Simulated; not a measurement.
## Charge state +1 of N_i (6-fold void) in GaN (P6_3mc)

One charge state (+1) of a self-interstitial in GaN (P6_3mc), run in a cell of 72 host atoms with 1 N put in.

Calculated with an electronic-structure code; plane-wave PAW DFT, r2SCAN and PBEsol; relaxation and single points of a defect supercell at fixed charge in a uniform background.

## 1. The starting structure

The cell holds 73 atoms: 36 Ga and 37 N. Cell: a = 9.550 Å, b = 9.550 Å, c = 10.368 Å, α = 90.0°, β = 90.0°, γ = 120.0°. It derives from GaN (space group P6_3mc). Nearest the centre at fractional (0.721, 0.776, 0.344): N73 at 0.00 Å, Ga65 at 1.87 Å, N67 at 1.87 Å, Ga41 at 1.87 Å, N43 at 1.87 Å, N68 at 1.87 Å, Ga66 at 1.87 Å, N35 at 2.91 Å. The cell carries charge +1.

Structure file:

```xyz
73
Lattice="9.5498 0.0000 0.0000 -4.7749 8.2704 0.0000 0.0000 0.0000 10.3677" Properties=species:S:1:pos:R:3 pbc="T T T"
Ga    1.5916    0.9189    2.5873
Ga    0.0000    1.8379    5.1792
N     1.5916    0.9189    4.5405
N     0.0000    1.8379    1.9486
Ga    1.5916    0.9189    7.7711
Ga    0.0000    1.8379   10.3630
N     1.5916    0.9189    9.7243
N     0.0000    1.8379    7.1324
Ga    0.0000    3.6757    2.5873
Ga   -1.5916    4.5947    5.1792
N     0.0000    3.6757    4.5405
N    -1.5916    4.5947    1.9486
Ga    0.0000    3.6757    7.7711
Ga   -1.5916    4.5947   10.3630
N     0.0000    3.6757    9.7243
N    -1.5916    4.5947    7.1324
Ga   -1.5916    6.4325    2.5873
Ga   -3.1833    7.3515    5.1792
N    -1.5916    6.4325    4.5405
N    -3.1833    7.3515    1.9486
Ga   -1.5916    6.4325    7.7711
Ga   -3.1833    7.3515   10.3630
N    -1.5916    6.4325    9.7243
N    -3.1833    7.3515    7.1324
Ga    4.7749    0.9189    2.5873
Ga    3.1833    1.8379    5.1792
N     4.7749    0.9189    4.5405
N     3.1833    1.8379    1.9486
Ga    4.7749    0.9189    7.7711
Ga    3.1833    1.8379   10.3630
N     4.7749    0.9189    9.7243
N     3.1833    1.8379    7.1324
Ga    3.1833    3.6757    2.5873
Ga    1.5916    4.5947    5.1792
N     3.1833    3.6757    4.5405
N     1.5916    4.5947    1.9486
Ga    3.1833    3.6757    7.7711
Ga    1.5916    4.5947   10.3630
N     3.1833    3.6757    9.7243
N     1.5916    4.5947    7.1324
Ga    1.5916    6.4325    2.5873
Ga    0.0000    7.3515    5.1792
N     1.5916    6.4325    4.5405
N     0.0000    7.3515    1.9486
Ga    1.5916    6.4325    7.7711
Ga    0.0000    7.3515   10.3630
N     1.5916    6.4325    9.7243
N     0.0000    7.3515    7.1324
Ga    7.9582    0.9189    2.5873
Ga    6.3665    1.8379    5.1792
N     7.9582    0.9189    4.5405
N     6.3665    1.8379    1.9486
Ga    7.9582    0.9189    7.7711
Ga    6.3665    1.8379   10.3630
N     7.9582    0.9189    9.7243
N     6.3665    1.8379    7.1324
Ga    6.3665    3.6757    2.5873
Ga    4.7749    4.5947    5.1792
N     6.3665    3.6757    4.5405
N     4.7749    4.5947    1.9486
Ga    6.3665    3.6757    7.7711
Ga    4.7749    4.5947   10.3630
N     6.3665    3.6757    9.7243
N     4.7749    4.5947    7.1324
Ga    4.7749    6.4325    2.5873
Ga    3.1833    7.3515    5.1792
N     4.7749    6.4325    4.5405
N     3.1833    7.3515    1.9486
Ga    4.7749    6.4325    7.7711
Ga    3.1833    7.3515   10.3630
N     4.7749    6.4325    9.7243
N     3.1833    7.3515    7.1324
N     3.1833    6.4138    3.5639
```

Known beforehand: the electronic dielectric constant, (5.83, 5.83, 6.02), and the static one, (10.10, 10.10, 11.19), computed on the host (DFPT, PBEsol, on the r2SCAN cell), and a cell off the functional's own equilibrium shifts the ionic part.

The cell's shortest repeat is 9.5 Å.

## 2. Geometry, r2SCAN

Each atom starts 0.05 Å or so off its site in a random direction: a symmetric start keeps its symmetry, and would miss off-centre moves and Jahn–Teller distortions. Forces are taken at one point at (¼, ¼, ¼). The cell holds 1 electron fewer than the neutral one, with a uniform background that keeps it neutral on the whole.

Input file qp1.relax/input.yaml:

```yaml
crystal:
  lattice:
    - [3.18327254, 0.0, 0.0]
    - [-1.59163627, 2.75679489, 0.0]
    - [0.0, 0.0, 5.18383161]
  atoms:
    - { symbol: Ga, position: [0.66666667, 0.33333333, 0.49910624] }
    - { symbol: Ga, position: [0.33333333, 0.66666667, 0.99910624] }
    - { symbol: "N", position: [0.66666667, 0.33333333, 0.87589376] }
    - { symbol: "N", position: [0.33333333, 0.66666667, 0.37589376] }
  supercell: [3, 3, 2]
  defects:
    - { interstitial: { symbol: "N", position: [0.72109, 0.775513, 0.34375] } }
total_charge: 1
basis:
  ecutwfc: 500
  xc_grid: 2
hamiltonian:
  xc: r2scan
  pseudopotentials: { kind: paw, paw: { folder: soft_1 } }
kpoints:
  mp_grid: { grid: [1, 1, 1], shift: [0.25, 0.25, 0.25] }
scf:
  occupations: { method: fixed }
  max_iter: 60
output:
  forces: true
  charged_corrections: { epsilon: [5.83, 5.83, 6.02], static_epsilon: [10.1, 10.1, 11.19] }
relax:
  f_tol: 0.02
  max_steps: 80
  random_displacement: { amplitude: 0.05, seed: 4265 }
checkpoint:
  write: "../qp1.relax.run"
  compress: false
  write_wavefunctions: true
  write_every: 100000
```

On the command line:

```bash
dft run input.yaml --threads 6 --pin off --max-ram 37683MiB --backend cuda --events-out ev --progress --plain --runs-dir out
```

Numbers of over 12 decimals in the logs are rounded to 6 here.

The program printed:

```text
[... repeated set-up lines and file paths are left out, and long positions are rounded to six places ...]
Engine: dft, x86_64-unknown-linux-gnu
Pseudopotentials: kind: paw
Pseudopotential: Ga, paw, valence charge 13, recommended cutoff 500 eV (meta_gga), soft_1/Ga.paw
Pseudopotential: N, paw, valence charge 5, recommended cutoff 500 eV (meta_gga), soft_1/N.paw
Functional definition: r2SCAN
  parameter k0 = 0.174
  parameter k1 = 0.065
  parameter a1 = 4.9479
  exchange = r2scan_x(k0 = k0, k1 = k1, a1 = a1)
  correlation = r2scan_c
device memory: the entry about to start is reckoned to put 5.1 GiB on a device that reports 60.2 GiB free
GPU FFT provider: cuFFT
GPU libraries: cuBLAS 13.8.2, cuFFT 12.4.0, cuSOLVER 12.3.4
Crystal: 73 atoms, lattice volume = 818.845 Å³
Basis set: ecut = 500 eV, 20899 PW (Γ), exchange–correlation on 144×144×160 points (8 copies of the dense FFT grid, shifted against one another)
Bands: 399, of which v1, the nominal top of the filled ones, is band 326 counted from 1 (325 counted from 0)
Symmetry: 1 space group operations
k-points: 1
Non-local potential: Ga, projectors of the file, l = 0: 2, l = 1: 2, l = 2: 3, l = 3: 1
Non-local potential: N, projectors of the file, l = 0: 2, l = 1: 2, l = 2: 1
PAW form: soft (Blöchl's): semilocal exchange-correlation on the pseudo side does not see the compensation charge
PAW frozen core: Ga, regenerated for the run's functional (the file was generated under x = pbe(κ = 0.804, μ = 0.219515), c = pbe(β = 0.066725))
PAW frozen core: N, regenerated for the run's functional (the file was generated under x = pbe(κ = 0.804, μ = 0.219515), c = pbe(β = 0.066725))
PAW one-centre angular grid: Ga, 590 points (default); XC on 160 Gauss nodes
PAW one-centre angular grid: N, 302 points (default); XC on 160 Gauss nodes
Initial density: superposition of atomic densities (chi_scale 0.1, normalization cell, long waves kept (reshape's long-wave potential 0.27 eV rms))
Initial wavefunctions: pseudopotential atomic-orbital guess
GPU buffer pool allocated for 414720 grid points (all kernels)
GPU transforms: local potential: pruned to the plane-wave sphere, on 72×72×75; band sums: pruned to the plane-wave sphere, on 72×72×80
Functional: x = r2scan, c = r2scan; τ floored in thin density (d = 2e-4 eV/Å³)
SCF iter   1: F=—  HF=-150756.635841 eV  |F-HF|=—  |Δ(HF+E_count)|=         —  Δρ=1.22e-1  dr2=9.90e1  dr2_τ=1.02e1  ethr=3.10e-3  ⟨swp⟩=4.0  Hψ=1059  notcnv=0  defer=67
preconditioner: auto → Resta (q_TF=auto, 2.627 Å⁻¹)  ε∞=4.4  [insulator: Δε(μ)=1.770 eV  Ē_g=17.952 eV  n_scr=236 (ndim 8)  ℏωp=33.1 eV  f_vac=0.000  ε∞_Penn≈4.4]
SCF iter   2: F=—  HF=-150735.459885 eV  |F-HF|=—  |Δ(HF+E_count)|=    2.12e1  Δρ=5.41e-2  dr2=1.36e1  dr2_τ=1.55e0  ethr=3.10e-3  ⟨swp⟩=3.0  Hψ=767  notcnv=0  defer=71
SCF iter   3: F=—  HF=-150736.196586 eV  |F-HF|=—  |Δ(HF+E_count)|=   7.37e-1  Δρ=1.99e-2  dr2=2.59e0  dr2_τ=2.18e-1  ethr=2.08e-3  ⟨swp⟩=3.0  Hψ=765  notcnv=0  defer=71
SCF iter   4: F=—  HF=-150736.047636 eV  |F-HF|=—  |Δ(HF+E_count)|=   1.49e-1  Δρ=6.91e-3  dr2=4.43e-1  dr2_τ=6.81e-2  ethr=3.97e-4  ⟨swp⟩=3.0  Hψ=661  notcnv=0  defer=71
SCF iter   5: F=—  HF=-150736.023827 eV  |F-HF|=—  |Δ(HF+E_count)|=   2.38e-2  Δρ=3.12e-3  dr2=5.65e-2  dr2_τ=5.03e-3  ethr=6.80e-5  ⟨swp⟩=3.0  Hψ=771  notcnv=0  defer=69
SCF iter   6: F=—  HF=-150736.047001 eV  |F-HF|=—  |Δ(HF+E_count)|=   2.32e-2  Δρ=1.62e-3  dr2=2.68e-2  dr2_τ=2.54e-3  ethr=8.66e-6  ⟨swp⟩=3.0  Hψ=664  notcnv=0  defer=71
SCF iter   7: F=—  HF=-150736.044901 eV  |F-HF|=—  |Δ(HF+E_count)|=   2.10e-3  Δρ=2.70e-4  dr2=6.93e-4  dr2_τ=7.82e-5  ethr=4.11e-6  ⟨swp⟩=3.0  Hψ=664  notcnv=0  defer=71
SCF iter   8: F=—  HF=-150736.043898 eV  |F-HF|=—  |Δ(HF+E_count)|=   1.00e-3  Δρ=1.02e-4  dr2=7.48e-5  dr2_τ=1.06e-5  ethr=1.06e-7  ⟨swp⟩=2.0  Hψ=725  notcnv=0  defer=68
SCF iter   9: F=—  HF=-150736.043940 eV  |F-HF|=—  |Δ(HF+E_count)|=   4.13e-5  Δρ=4.17e-5  dr2=1.36e-5  dr2_τ=1.36e-6  ethr=1.53e-9  ⟨swp⟩=4.0  Hψ=1380  notcnv=0
SCF iter  10: F=-150736.043938 eV  HF=-150736.043941 eV  |F-HF|=3.15e-6  |Δ(HF+E_count)|=   1.62e-6  Δρ=2.36e-5  dr2=3.79e-6  dr2_τ=6.36e-7  ethr=1.53e-9  ⟨swp⟩=4.0  Hψ=1237  notcnv=0
SCF 1 converged in 10 iterations: F = -150736.043938 eV  dr2 = 3.79e-6
  greatest PAW one-centre occupation: 0.995 electrons in one spin orbital (limit 2), on the Ga atom at site 65 (counted from 0), in its partial waves of l = 2
relax step   1: F+E_penalty+E_count = -150736.04393823 eV  Δ(F+E_penalty+E_count) = +0.000e0 eV  max|allowed force component| = 4.473e0 eV/Å  Δτ_max = 0.0000 Å  (10 SCF iters, dr2 threshold 1.00e-5 eV, accepted)
[... the SCF cycles and remarks between the steps are left out from here to the last step ...]
relax step   2: F+E_penalty+E_count = -150738.45968815 eV  Δ(F+E_penalty+E_count) = -2.416e0 eV  max|allowed force component| = 2.235e0 eV/Å  Δτ_max = 0.0893 Å  (7 SCF iters, dr2 threshold 1.00e-4 eV, accepted)
relax step   3: F+E_penalty+E_count = -150739.48034359 eV  Δ(F+E_penalty+E_count) = -1.021e0 eV  max|allowed force component| = 6.044e-1 eV/Å  Δτ_max = 0.2000 Å  (7 SCF iters, dr2 threshold 1.00e-4 eV, accepted)
relax step   4: F+E_penalty+E_count = -150739.72991960 eV  Δ(F+E_penalty+E_count) = -2.496e-1 eV  max|allowed force component| = 1.198e0 eV/Å  Δτ_max = 0.1057 Å  (7 SCF iters, dr2 threshold 2.67e-5 eV, accepted)
relax step   5: F+E_penalty+E_count = -150740.05793516 eV  Δ(F+E_penalty+E_count) = -3.280e-1 eV  max|allowed force component| = 1.270e0 eV/Å  Δτ_max = 0.1950 Å  (7 SCF iters, dr2 threshold 1.00e-4 eV, accepted)
relax step   6: F+E_penalty+E_count = -150740.31261643 eV  Δ(F+E_penalty+E_count) = -2.547e-1 eV  max|allowed force component| = 2.335e0 eV/Å  Δτ_max = 0.1903 Å  (6 SCF iters, dr2 threshold 1.00e-4 eV, accepted)
relax step   7: F+E_penalty+E_count = -150741.05065538 eV  Δ(F+E_penalty+E_count) = -7.380e-1 eV  max|allowed force component| = 1.626e0 eV/Å  Δτ_max = 0.2000 Å  (6 SCF iters, dr2 threshold 1.00e-4 eV, accepted)
relax step   8: F+E_penalty+E_count = -150741.47472935 eV  Δ(F+E_penalty+E_count) = -4.241e-1 eV  max|allowed force component| = 2.009e0 eV/Å  Δτ_max = 0.1957 Å  (6 SCF iters, dr2 threshold 1.00e-4 eV, accepted)
relax step   9: F+E_penalty+E_count = -150741.78439792 eV  Δ(F+E_penalty+E_count) = -3.097e-1 eV  max|allowed force component| = 3.364e-1 eV/Å  Δτ_max = 0.1577 Å  (8 SCF iters, dr2 threshold 1.00e-4 eV, accepted)
relax step  10: F+E_penalty+E_count = -150741.62040779 eV  Δ(F+E_penalty+E_count) = +1.640e-1 eV  max|allowed force component| = 2.004e0 eV/Å  Δτ_max = 0.2000 Å  (8 SCF iters, dr2 threshold 7.07e-6 eV, rejected (line search))
relax step  11: F+E_penalty+E_count = -150741.90008318 eV  Δ(F+E_penalty+E_count) = -1.157e-1 eV  max|allowed force component| = 4.226e-1 eV/Å  Δτ_max = 0.0825 Å  (10 SCF iters, accepted)
relax step  12: F+E_penalty+E_count = -150741.95928672 eV  Δ(F+E_penalty+E_count) = -5.920e-2 eV  max|allowed force component| = 9.699e-1 eV/Å  Δτ_max = 0.0975 Å  (7 SCF iters, dr2 threshold 1.12e-5 eV, accepted)
relax step  13: F+E_penalty+E_count = -150742.01872710 eV  Δ(F+E_penalty+E_count) = -5.944e-2 eV  max|allowed force component| = 7.529e-1 eV/Å  Δτ_max = 0.0656 Å  (6 SCF iters, dr2 threshold 1.00e-4 eV, accepted)
relax step  14: F+E_penalty+E_count = -150742.09276773 eV  Δ(F+E_penalty+E_count) = -7.404e-2 eV  max|allowed force component| = 8.742e-1 eV/Å  Δτ_max = 0.1945 Å  (7 SCF iters, dr2 threshold 1.00e-4 eV, accepted)
relax step  15: F+E_penalty+E_count = -150742.07727623 eV  Δ(F+E_penalty+E_count) = +1.549e-2 eV  max|allowed force component| = 6.124e-1 eV/Å  Δτ_max = 0.1727 Å  (7 SCF iters, dr2 threshold 1.00e-4 eV, rejected (line search))
relax step  16: F+E_penalty+E_count = -150742.11552888 eV  Δ(F+E_penalty+E_count) = -2.276e-2 eV  max|allowed force component| = 2.485e-1 eV/Å  Δτ_max = 0.0863 Å  (10 SCF iters, accepted)
relax step  17: F+E_penalty+E_count = -150742.13969489 eV  Δ(F+E_penalty+E_count) = -2.417e-2 eV  max|allowed force component| = 1.046e-1 eV/Å  Δτ_max = 0.0381 Å  (7 SCF iters, dr2 threshold 4.99e-6 eV, accepted)
relax step  18: F+E_penalty+E_count = -150742.14296642 eV  Δ(F+E_penalty+E_count) = -3.272e-3 eV  max|allowed force component| = 5.481e-2 eV/Å  Δτ_max = 0.0160 Å  (6 SCF iters, dr2 threshold 8.84e-7 eV, accepted)
relax step  19: F+E_penalty+E_count = -150742.14396247 eV  Δ(F+E_penalty+E_count) = -9.961e-4 eV  max|allowed force component| = 1.648e-2 eV/Å  Δτ_max = 0.0166 Å  (6 SCF iters, dr2 threshold 5.32e-7 eV, accepted)
iter 1 solved again at ethr=5.70e-11 eV; its pass at ethr=3.10e-3 eV (dr2=3.71e-7 eV) is discarded
SCF iter   1: F=—  HF=-150742.143963 eV  |F-HF|=—  |Δ(HF+E_count)|=         —  Δρ=8.22e-6  dr2=3.70e-7  dr2_τ=3.09e-8  ethr=5.70e-11  ⟨swp⟩=1.0  Hψ=1008  notcnv=0  defer=66
SCF iter   2: F=—  HF=-150742.143963 eV  |F-HF|=—  |Δ(HF+E_count)|=   9.34e-9  Δρ=3.87e-6  dr2=1.12e-7  dr2_τ=1.68e-8  ethr=5.67e-11  ⟨swp⟩=2.0  Hψ=659  notcnv=0  defer=66
SCF iter   3: F=-150742.143963 eV  HF=-150742.143963 eV  |F-HF|=9.02e-10  |Δ(HF+E_count)|=   1.20e-8  Δρ=2.80e-6  dr2=5.16e-8  dr2_τ=4.22e-9  ethr=1.53e-11  ⟨swp⟩=4.0  Hψ=1275  notcnv=0
SCF 20 converged in 3 iterations: F = -150742.143963 eV  dr2 = 5.16e-8
relax step  20: F+E_penalty+E_count = -150742.14396263 eV  Δ(F+E_penalty+E_count) = -1.579e-7 eV  max|allowed force component| = 1.647e-2 eV/Å  Δτ_max = 0.0000 Å  (3 SCF iters, accepted)
NSCF: frozen V_eff on 1 k-points
the band table was solved once a step of the walk had ended and its energy, with any forces and stress, was formed, with the checks that follow a solve (1897 applications of the Hamiltonian). They found nothing against the state; [...]
iter 1 solved again at ethr=7.95e-12 eV; its pass at ethr=3.10e-3 eV (dr2=5.18e-8 eV) is discarded
SCF iter   1: F=—  HF=-150742.143963 eV  |F-HF|=—  |Δ(HF+E_count)|=         —  Δρ=2.80e-6  dr2=5.16e-8  dr2_τ=4.21e-9  ethr=7.95e-12  ⟨swp⟩=2.0  Hψ=1433  notcnv=0
SCF iter   2: F=-150742.143963 eV  HF=-150742.143963 eV  |F-HF|=1.22e-9  |Δ(HF+E_count)|=   9.63e-9  Δρ=1.66e-6  dr2=2.11e-8  dr2_τ=2.37e-9  ethr=7.91e-12  ⟨swp⟩=4.0  Hψ=1057  notcnv=0
SCF 21 converged in 2 iterations: F = -150742.143963 eV  dr2 = 2.11e-8
NSCF: frozen V_eff on 1 k-points
the band table was solved once a step of the walk had ended and its energy, with any forces and stress, was formed, with the checks that follow a solve (1422 applications of the Hamiltonian). They found nothing against the state; [...]
SCF converged after 2 iterations
Free energy (F): -150742.143963 eV
Harris-Foulkes:  -150742.143963 eV  (|F-HF|=1.22e-9)
Internal energy: -150742.143963 eV  (E = F + TS)
E sigma→0 (E₀):  -150742.143963 eV
Fermi energy:    10.480388 eV
--- Per-component energies (eV) ---
  E_band       = -494.435370
  E_kinetic    = 8786.698559
  E_local      = -51071.479454  (includes V_loc(G=0)·N_el)
  E_nonlocal   = -1873.349323
  E_hartree    = 32397.846292
  E_xc         = -4223.933788
  E_vxc        = -5116.117302  (∫ρ·V_xc dr)
  E_paw        = -77219.835351  (= ΣΔE_a)
  E_vpaw       = -16295.162448  (= ΣTr[D̂ρ^β])
  E_aug_tail   = 0.000883  (compensation charges beyond the density's cutoff)
  E_vtau       = 279.280377  (kinetic-family band-sum trace: ∫τ·v_τ [+ j·A + Jᵃ·Aᵃ] dr)
  E_ewald      = -57513.487532
  E_core_change = -24.604250  (= ΣΔE_core)
  E_smearing   = -0.000000  (= −TS)
  E_closure    = -0.000000  (closes the sum)
  E_deformation_potential = 18.227234  (in the stress; not in F)
  Σ components = -150742.143963   (vs F -150742.143963, Δ=0.00e0)
--- Forces (eV/Å), atoms counted from 1 ---
  atom   1  Ga     0.00077342    -0.00520876    -0.00091249
  atom   2  Ga    -0.00013897    -0.00190816    -0.00149347
  [... 30 atoms left out ...]
  atom  33  Ga     0.00180466    -0.00596471     0.00093131
  [... 1 atom left out ...]
  atom  35  N     -0.00210950    -0.00031254    -0.00782336
  [... 5 atoms left out ...]
  atom  41  Ga    -0.00708665    -0.01434519    -0.01065098
  [... 1 atom left out ...]
  atom  43  N      0.01171310     0.00457267    -0.00042250
  [... 16 atoms left out ...]
  atom  60  N      0.00098827     0.00704945     0.00073726
  [... 4 atoms left out ...]
  atom  65  Ga    -0.00645195    -0.00039112     0.00043075
  atom  66  Ga     0.00080096    -0.00119548    -0.00548732
  atom  67  N      0.00741427    -0.00290899     0.00806016
  atom  68  N      0.01597325     0.00936959     0.00479581
  [... 4 atoms left out ...]
  atom  73  N     -0.01164424     0.00445286    -0.00470223
  max |Σ_I F_I| component: 1.35e-3 eV/Å
--- Charged-cell corrections in eV (Makov–Payne, q = +1.000 e, ε = [10.100, 10.100, 11.190]) ---
  F (periodic)     = -150742.143963  (uncorrected; the corrections below are reported, never added to it)
  E_corr1          = +0.209877  (monopole, q²α_M/2ε̄L, of the cell on which ε is isotropic)
  F Makov-Payne    = -150741.934086  (F + E_corr1; no measured alignment; for a localised charge, not one spread in a band: unchecked)
  no potential alignment in this run, which stands beside a crystal: run the host's input off dft write-host-input, and read the two finished runs by dft place-levels (neither reads a slab, a wire or a sheet, whose cell leaves a vacuum)
--- Band table (eV) ---
  k-point 0: bands = ["-12.1363", "-7.0703", "-6.8937", "-6.8614", [... 391 left out ...] "18.8188", "18.8577", "18.9810", "19.0395"]
--- Relaxed structure (20 steps of the walk, 18 accepted, 0 SCFs on fresh bases) ---
  F+E_penalty+E_count = -150742.14396263 eV   max|allowed force component| = 1.647e-2 eV/Å
  atoms:
    - { symbol: Ga, position: [0.216081, 0.106250, 0.252239] }
    - { symbol: Ga, position: [0.108635, 0.219999, 0.500954] }
    [... 30 atoms left out ...]
    - { symbol: Ga, position: [0.551765, 0.438257, 0.252473] }
    [... 1 atom left out ...]
    - { symbol: N, position: [0.551633, 0.441646, 0.440564] }
    [... 5 atoms left out ...]
    - { symbol: Ga, position: [0.527252, 0.761875, 0.271851] }
    [... 1 atom left out ...]
    - { symbol: N, position: [0.544458, 0.771802, 0.453774] }
    [... 16 atoms left out ...]
    - { symbol: N, position: [0.771657, 0.539275, 0.187433] }
    [... 4 atoms left out ...]
    - { symbol: Ga, position: [0.894639, 0.747701, 0.258029] }
    - { symbol: Ga, position: [0.773233, 0.884968, 0.498925] }
    - { symbol: N, position: [0.886360, 0.772254, 0.442320] }
    - { symbol: N, position: [0.816176, 0.947870, 0.153232] }
    [... 4 atoms left out ...]
    - { symbol: N, position: [0.746844, 0.824608, 0.224816] }
```

Wall time 32 s (1 × NVIDIA H100 80GB HBM3 with 6 threads of AMD EPYC 7R13 (Zen 3), shared host); peak memory 1.8 GiB; 50 s of CPU time.

Relaxation path:

```csv
step,energy less that of the first step (eV),largest force component (eV/Å)
1,0.0000,4.4725
2,-2.4158,2.2354
3,-3.4364,0.6044
4,-3.6860,1.1982
5,-4.0140,1.2696
6,-4.2687,2.3346
7,-5.0067,1.6262
8,-5.4308,2.0089
9,-5.7405,0.3364
10,-5.5765,2.0038
11,-5.8561,0.4226
12,-5.9153,0.9699
13,-5.9748,0.7529
14,-6.0488,0.8742
15,-6.0333,0.6124
16,-6.0716,0.2485
17,-6.0958,0.1046
18,-6.0990,0.0548
19,-6.1000,0.0165
20,-6.1000,0.0165
```

Relaxation steps 10, 15 were tried and not accepted.

The atoms that moved most (Å, from the sites as typed, ahead of the random displacement, the mean shift of all atoms taken out):

```csv
atom,dx,dy,dz,length
N73,0.017,0.408,-1.234,1.300
N68,0.090,0.490,-0.361,0.615
Ga65,0.204,-0.247,0.087,0.332
Ga70,0.103,0.077,-0.304,0.330
Ga41,-0.189,-0.130,0.230,0.325
Ga49,-0.076,0.254,0.049,0.270
N43,-0.072,-0.048,0.163,0.185
N60,0.024,-0.133,-0.006,0.135
```

The largest force component ends at 0.0165 eV/Å, within the tolerance of 0.02 eV/Å. The energy fell by 6.10 eV, counted from the randomly displaced start.

Neighbours of N73 at the end:

```csv
atom,distance (Å)
N68,1.263
Ga65,1.920
Ga41,1.933
Ga49,2.642
Ga70,2.709
N36,2.786
N67,2.789
N60,2.877
Ga66,2.886
```

Among the atoms that came to bonding distance: N68–N73 1.26 Å (from 1.87).

(Continued in part 2 of 2.)

[Logs are printed without paths, hosts, clocks, repeated set-up lines and the standing remarks that a program may print on its own settings, such as how far it seeks lower states.]

[Hosts, paths, dates, database ids (printed as entryN), source tags and the programs' standing remarks are cut or masked in the printed files.]

[A defect's name tells the site on which it was built; relaxed atoms can leave that site.]

[For some hosts the program warned that the k-mesh of the response run may be too coarse for force constants and the static dielectric constant; such warnings are not shown here.]
